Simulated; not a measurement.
# EuH2O2 (model structure) sheet: optical absorption, part 2 of 2

Aim: how much light one layer of EuH2O2 (model structure) absorbs, and at which energies. The cell was made here by substitution or stacking, whether or not such a phase is known.

DFT, PBE+U, plane-wave PAW, default files, scalar-relativistic, independent-particle optical response without local fields.

So far: The starting structure; Relaxation.

## Step 3: Ground state and bands

First the ground state: is it a metal or has it a gap?

This step: DFT, PBE+U, plane-wave PAW, default files, scalar-relativistic, ground state.

The cell differs from the one that the last finished run ended in (c 32.668 → 19.320 Å).

The input, input.yaml:

```yaml
crystal:
  lattice:
    - [3.9166177126, 0.0, 0.0]
    - [-1.9583088563, 3.391890436, 0.0]
    - [0.0, 0.0, 19.32]
  atoms:
    - { symbol: Eu, position: [0.6666666667, 0.3333333333, 0.5], spin: 7.0 }
    - { symbol: O, position: [0.0, 0.0, 0.5617052501] }
    - { symbol: O, position: [0.3333333333, 0.6666666667, 0.4382947499] }
    - { symbol: H, position: [0.0, 0.0, 0.6117977587] }
    - { symbol: H, position: [0.3333333333, 0.6666666667, 0.3882022413] }
magnetization:
  spin_polarized: true
kpoints:
  mp_grid: { grid: [8, 8, 1] }
  band_path:
    path:
      - [0.0, 0.0, 0.0]
      - [0.5, 0.0, 0.0]
      - [0.33333333, 0.33333333, 0.0]
      - [0.0, 0.0, 0.0]
    npoints: 20
scf:
  occupations: { method: fermi_dirac, width: 0.05 }
  n_extra_bands: 13
hamiltonian:
  xc: pbe
  pseudopotentials: { kind: paw }
  hubbard: [{ species: Eu, l: f, u_eff: 6 }]
output:
  forces: true
  stress: true
  populations: true
  write_bands: true
```

Run with:

```console
dft run input.yaml --threads 4 --pin off --max-ram 8192MiB --backend cpu --events-out ev --progress --plain --runs-dir out
```

Numbers of over 12 decimals in the logs are rounded to 6 here.

What it wrote:

```text
[...]
Crystal: 5 atoms, lattice volume = 256.661 Å³
Basis set: ecut = 420 eV, 5057 PW (Γ), exchange–correlation on 54×54×270 points (8 copies of the dense FFT grid, shifted against one another)
Bands: 29, of which v1, the nominal top of the filled ones, is band 16 counted from 1 (15 counted from 0)
Symmetry: 12 space group operations
[...]
k-points: 10 of 64
[...]
SCF iter   1: F=—  HF=-9939.089441 eV  |F-HF|=—  |Δ(HF+E_count)|=         —  Δρ=4.44e-2 (↑4.44e-2 ↓3.72e-2)  dr2=1.67e1  dr2_m=6.19e-1  M=7.000 μB ∫|m|=7.037 μB  β_m=0.30  ethr=3.10e-3  ⟨swp⟩=6.8  Hψ=2977  notcnv=0  defer=5
[...]
SCF iter   1: F=—  HF=-9936.747019 eV  |F-HF|=—  |Δ(HF+E_count)|=         —  Δρ=1.24e-4 (↑1.24e-4 ↓4.11e-5)  dr2=4.65e-5  dr2_m=9.09e-6  M=7.000 μB ∫|m|=7.099 μB  ethr=1.76e-7  ⟨swp⟩=3.2  Hψ=5025  notcnv=0
iteration 1: the SCF starts in the orbital order of the open f shells that the search before it chose, by its bands or by converging an SCF in each of two, with that order's moments; no other order was found more than 0.2 meV higher (one found slightly lower counts as degenerate)
[...]
SCF iter   2: F=—  HF=-9936.747080 eV  |F-HF|=—  |Δ(HF+E_count)|=   6.08e-5  Δρ=1.65e-4 (↑1.65e-4 ↓5.34e-5)  dr2=1.16e-4  dr2_m=1.07e-5  M=7.000 μB ∫|m|=7.099 μB  β_m=0.30  ethr=1.50e-7  ⟨swp⟩=2.6  Hψ=1068  notcnv=0
[...]
SCF iter   5: F=-9936.747028 eV  HF=-9936.747028 eV  |F-HF|=3.28e-9  |Δ(HF+E_count)|=   1.75e-7  Δρ=4.59e-6 (↑4.59e-6 ↓1.78e-6)  dr2=5.08e-8  dr2_m=1.45e-8  M=7.000 μB ∫|m|=7.099 μB  ethr=3.23e-10  ⟨swp⟩=7.8  Hψ=3132  notcnv=0
SCF 1 converged in 5 iterations: F = -9936.747028 eV  dr2 = 5.08e-8
[...]
NSCF: frozen V_eff on 61 k-points
SCF converged after 12 iterations (7 of them in the search for the orbital order of the open f shells)
Magnetization: 7.0000 μB (19.0000 up, 12.0000 down)
Absolute magnetization: 7.0994 μB (∫|ρ↑−ρ↓|, with the PAW one-centre terms)
[...]
Per-site moments (μB) at R_I (Å): [(6.769180, 1.054461), (-0.010937, 0.399212), (-0.010937, 0.399212), (0.000310694, 0.399212), (0.000310694, 0.399212)]
Free energy (F): -9936.747028 eV
[...]
Internal energy: -9936.747028 eV  (E = F + TS)
E sigma→0 (E₀):  -9936.747028 eV
Entropy (-TS):   -0.000000 eV (-0.000 meV/atom)
Fermi energy:    0.338551 eV
[...]
--- Forces (eV/Å), atoms counted from 1 ---
  atom   1  Eu     0.00000000    -0.00000000     0.00000000
  atom   2  O      0.00000000    -0.00000000    -0.00890590
  atom   3  O      0.00000000     0.00000000     0.00890590
  atom   4  H     -0.00000000    -0.00000000     0.00983195
  atom   5  H      0.00000000     0.00000000    -0.00983195
  max |Σ_I F_I| component: 3.61e-20 eV/Å
--- Stress (GPa, compression-positive) ---
        0.008227       0.000000       0.000000
        0.000000       0.008227      -0.000000
        0.000000      -0.000000       0.011948
  P = ⅓ Tr σ = 0.0095 GPa (0.095 kbar)
--- Band table (eV; the first three rows and the last of 20) ---
  k-point 0 ↑: bands = [... 12 lower, -0.8627, -0.7472, -0.7472, -0.6140, -0.5055, -0.3352, -0.3352, 0.8980, ... 9 higher]
  k-point 1 ↑: bands = [... 12 lower, -0.8443, -0.7502, -0.7495, -0.6221, -0.5125, -0.4135, -0.3746, 1.1920, ... 9 higher]
  k-point 2 ↑: bands = [... 12 lower, -0.8065, -0.7602, -0.7587, -0.6538, -0.5868, -0.4978, -0.4381, 1.8919, ... 9 higher]
  k-point 9 ↓: bands = [... 12 lower, 4.2855, 4.3735, 4.4413, 4.7595, 5.1540, 5.8772, 6.1078, 6.3492, ... 9 higher]
Occupation matrices written to <dir>
--- Löwdin populations: 5 sites ---
  site symbol       q [e]    m [muB]
     0     Eu     16.2014     7.0292
     1      O      6.6984    -0.0194
     2      O      6.6984    -0.0194
     3      H      0.6306     0.0009
     4      H      0.6306     0.0009
  spilling = 0.004539 (of n_electrons = 31.000000)
```

Elapsed: 9.5 s, on 4 threads of Intel Xeon Platinum 8488C (Sapphire Rapids), shared host; peak memory 0.97 GiB.

Read-outs, printed or worked out from the files:

* free energy: -9936.7470 eV
* Fermi energy: 0.3386 eV
* gap by band count: 1.233 eV
* magnetization: 7.000 μB
* absolute magnetization: 7.099 μB
* site moments: 6.769, -0.01094, -0.01094, 3.11e-4, 3.11e-4 μB
* electrons: 31
* symmetry operations: 12
* gap on the path: 1.233 eV

There is a gap, 1.23 eV on the path, so no carriers' term is needed. The cell is left with forces up to 0.01 eV/Å after its relaxation.

Both spins together. The electronic bands at the labelled points (eV, zero at the Fermi level; v1 is the highest filled band, c1 the lowest empty one):

```tsv
point	v4	v3	v2	v1	c1	c2	c3	c4
Γ	-0.95	-0.84	-0.67	-0.67	0.56	0.67	1.10	1.15
halfway	-0.99	-0.93	-0.84	-0.78	1.55	1.64	1.79	1.85
M	-1.07	-1.05	-0.84	-0.80	2.83	3.44	3.52	3.67
halfway	-1.07	-1.06	-0.90	-0.86	3.18	3.62	3.73	3.78
K	-1.05	-1.05	-1.01	-0.89	3.60	3.86	3.86	4.07
halfway	-1.00	-0.92	-0.88	-0.82	1.83	1.92	2.03	2.08
Γ	-0.95	-0.84	-0.67	-0.67	0.56	0.67	1.10	1.15
```

## Step 4: Spectrum

The spectrum is a sum over vertical transitions between filled and empty bands at the fixed density, so many empty bands are needed.

This step: DFT, PBE+U, plane-wave PAW, default files, scalar-relativistic, independent-particle optical response without local fields.

input.yaml, the sections that differ from step 3:

```yaml
kpoints:
  mp_grid: { grid: [8, 8, 1] }
scf:
  occupations: { method: gaussian, width: 0.02 }
output:
  optics:
    e_range: [0, 15]
    de: 0.05
    sigma: 0.05
    nscf_kmesh: { grid: [12, 12, 1] }
    bands: { spectra_wanted_up_to: 15 }
# crystal, magnetization, hamiltonian: as in step 3
```

What it wrote:

```text
[...]
Crystal: 5 atoms, lattice volume = 256.661 Å³
Basis set: ecut = 420 eV, 5057 PW (Γ)
Bands: 29, of which v1, the nominal top of the filled ones, is band 16 counted from 1 (15 counted from 0)
Symmetry: 12 space group operations
[...]
k-points: 10 of 64
[...]
SCF iter   1: F=—  HF=-9939.242131 eV  |F-HF|=—  |Δ(HF+E_count)|=         —  Δρ=4.45e-2 (↑4.45e-2 ↓3.72e-2)  dr2=1.67e1  dr2_m=6.23e-1  M=7.000 μB ∫|m|=7.037 μB  β_m=0.30  ethr=3.10e-3  ⟨swp⟩=6.6  Hψ=2902  notcnv=0  defer=1
[...]
SCF iter   9: F=-9936.747205 eV  HF=-9936.747205 eV  |F-HF|=1.46e-11  |Δ(HF+E_count)|=  4.38e-10  Δρ=1.65e-8 (↑1.65e-8 ↓1.25e-8)  dr2=6.10e-13  dr2_m=2.87e-13  M=7.000 μB ∫|m|=7.100 μB  ethr=1.00e-12  ⟨swp⟩=4.8  Hψ=1545  notcnv=0
SCF 1 converged in 9 iterations: F = -9936.747205 eV  dr2 = 6.10e-13
[...]
output.optics: what the bands over the 77 summed would add to eps1, eps2 and the energy-loss function is held between a lower and an upper bound (8 Lanczos steps). eps1, eps2 and their loss function (loss_summed_bands) are given on every row as the summed bands alone make them. Along an axis, on a row where the two bounds hold the loss function to about 1 % of the greater of itself and 0.5 % of |1/eps|, its cell (loss_completed) is given, with the completed eps1 and eps2 that it is formed of (a cell that is left empty reads nan in the table and null in the record). The two bounds hold it so along every axis on all 301 rows up to 15.000 eV. [rest of the remark cut]
SCF converged after 16 iterations (7 of them in the search for the orbital order of the open f shells)
Magnetization: 7.0000 μB (19.0000 up, 12.0000 down)
Absolute magnetization: 7.0995 μB (∫|ρ↑−ρ↓|, with the PAW one-centre terms)
[...]
Per-site moments (μB) at R_I (Å): [(6.769192, 1.054461), (-0.010946, 0.399212), (-0.010946, 0.399212), (0.000313559, 0.399212), (0.000313559, 0.399212)]
Free energy (F): -9936.747205 eV
[...]
Internal energy: -9936.747205 eV  (E = F + TS)
E sigma→0 (E₀):  -9936.747205 eV
Fermi energy:    0.281818 eV
[...]
--- Band table (eV; the first three rows and the last of 20) ---
  k-point 0 ↑: bands = [... 12 lower, -0.8630, -0.7475, -0.7475, -0.6143, -0.5058, -0.3355, -0.3355, 0.8989, ... 9 higher]
  k-point 1 ↑: bands = [... 12 lower, -0.8446, -0.7505, -0.7498, -0.6224, -0.5128, -0.4138, -0.3749, 1.1931, ... 9 higher]
  k-point 2 ↑: bands = [... 12 lower, -0.8068, -0.7605, -0.7590, -0.6541, -0.5872, -0.4981, -0.4384, 1.8930, ... 9 higher]
  k-point 9 ↓: bands = [... 12 lower, 4.2856, 4.3745, 4.4417, 4.7600, 5.1538, 5.8739, 6.0792, 6.3186, ... 9 higher]
Occupation matrices written to <dir>
```

Wall time 39 s (4 threads); peak memory 1.6 GiB.

Read-outs, printed or worked out from the files:

| Quantity | Value |
| --- | --- |
| magnetization | 7 μB |
| absolute magnetization | 7.100 μB |
| site moments | 6.769, -0.01095, -0.01095, 3.14e-4, 3.14e-4 μB |
| static polarisability along x | 0.9011 Å |
| onset (0.5 % absorbance, or the direct gap if higher) | 3.572 eV |
| strongest absorbance peak | 11.25 eV |
| peak absorbance | 9.597 % |
| least direct gap on the mesh | 1.234 eV |
| bands summed | 77 |
| spectra valid up to | 19.65 eV |
| program's estimate of the k-sum error in Im epsilon | 0.19 % |
| electrons in the f-sum | 15.95 |

The absorbance of the free sheet, E ∥ x or y has structure finer than the step of the table below, so its rows give means over 0.5 eV, whole bins alone (the curve runs from 0 to 15 eV). Peaks (eV: height): 7.95: 6.20, 10.50: 6.78, 11.25: 9.59, 11.70: 8.51, 12.05: 6.16, 12.80: 4.47, 14.75: 3.82.

Table of absorbance of the free sheet, E ∥ x or y by photon energy; means over each step:

```tsv
photon energy (eV)	absorbance of the free sheet, E ∥ x or y (%)
0.5	0
1.0	0.00697
1.5	0.0808
2.0	0.0696
2.5	0.0996
3.0	0.114
3.5	0.420
4.0	2.03
4.5	2.20
5.0	1.84
5.5	1.64
6.0	1.49
6.5	2.29
7.0	3.61
7.5	4.26
8.0	5.30
8.5	3.78
9.0	3.26
9.5	3.71
10.0	4.91
10.5	5.82
11.0	7.85
11.5	7.48
12.0	5.48
12.5	3.47
13.0	3.61
13.5	3.15
14.0	2.86
14.5	3.19
```

The Im polarisability per area, E ∥ x or y has structure finer than the step of the table below, so its rows give means over 0.5 eV, whole bins alone (the curve runs from 0 to 15 eV). Peaks (eV: height): 4.20: 1.04, 7.10: 0.999, 7.35: 1.02, 7.95: 1.31, 10.50: 1.09, 11.25: 1.49, 11.70: 1.25.

Im polarisability per area, E ∥ x or y against photon energy; means over each step:

photon energy (eV), Im polarisability per area, E ∥ x or y (Å) and a bar:
```
      0.5       0.00 
      1.0       0.01 
      1.5       0.09 ##
      2.0       0.05 #
      2.5       0.06 ##
      3.0       0.06 #
      3.5       0.18 #####
      4.0       0.81 ####################
      4.5       0.79 ###################
      5.0       0.59 ##############
      5.5       0.48 ############
      6.0       0.39 ##########
      6.5       0.57 ##############
      7.0       0.84 #####################
      7.5       0.93 #######################
      8.0       1.10 ###########################
      8.5       0.73 ##################
      9.0       0.59 ##############
      9.5       0.64 ################
     10.0       0.81 ####################
     10.5       0.92 #######################
     11.0       1.22 ##############################
     11.5       1.11 ###########################
     12.0       0.76 ###################
     12.5       0.45 ###########
     13.0       0.45 ###########
     13.5       0.38 #########
     14.0       0.33 ########
     14.5       0.36 #########
```

Table of Re polarisability per area, E ∥ x or y by photon energy:

```tsv
photon energy (eV)	Re polarisability per area, E ∥ x or y (Å)
0.0	0.901
0.5	0.910
1.0	0.949
1.5	0.904
2.0	0.960
2.5	0.994
3.0	1.09
3.5	1.40
4.0	1.31
4.5	0.683
5.0	0.685
5.5	0.679
6.0	0.803
6.5	1.02
7.0	0.909
7.5	0.799
8.0	0.327
8.5	0.229
9.0	0.425
9.5	0.438
10.0	0.496
10.5	0.403
11.0	0.272
11.5	-0.205
12.0	-0.222
12.5	-0.235
13.0	-0.214
13.5	-0.0602
14.0	-0.0483
14.5	0.0261
15.0	0.00799
```

## Step 5: Outcome

```
gap on the path                                       : 1.23 eV
static polarisability along x                         : 0.901 Å
onset (0.5 % absorbance, or the direct gap if higher) : 3.57 eV
strongest absorbance peak                             : 11.2 eV
peak absorbance                                       : 9.60 %
```

What this shows: At this level (PBE+U, independent particles) the EuH2O2 sheet has a static in-plane polarisability of 0.90 Å and absorbs 0.1 % of green light at normal incidence. The absorbance passes 0.5 % only at 3.57 eV, 2.34 eV above the least direct gap: the lowest transitions are weak or forbidden for this polarisation, or few states take part. In the base run the highest peak of the absorbance is 9.6 % of normally incident light, at 11.25 eV (E ∥ x, up to 15 eV). Excitons and phonon-assisted transitions are missing, and so are local fields. In the base run ε includes the program's bounded estimate of what the bands above those summed add. Spin-orbit coupling is left out although heavy atoms are present. The magnetic state comes from one start and need not be the lowest. In the base run the cell is 19.3 Å high, and the in-plane polarisability is (ε − 1) times that height over 4π; a run in another cell uses its own height.

[Logs are printed without paths, hosts, clocks, repeated set-up lines and the standing remarks that a program may print on its own settings, such as how far it seeks lower states.]

[Hosts, paths, dates, database ids (printed as entryN), source tags and the programs' standing remarks are cut or masked in the printed files.]
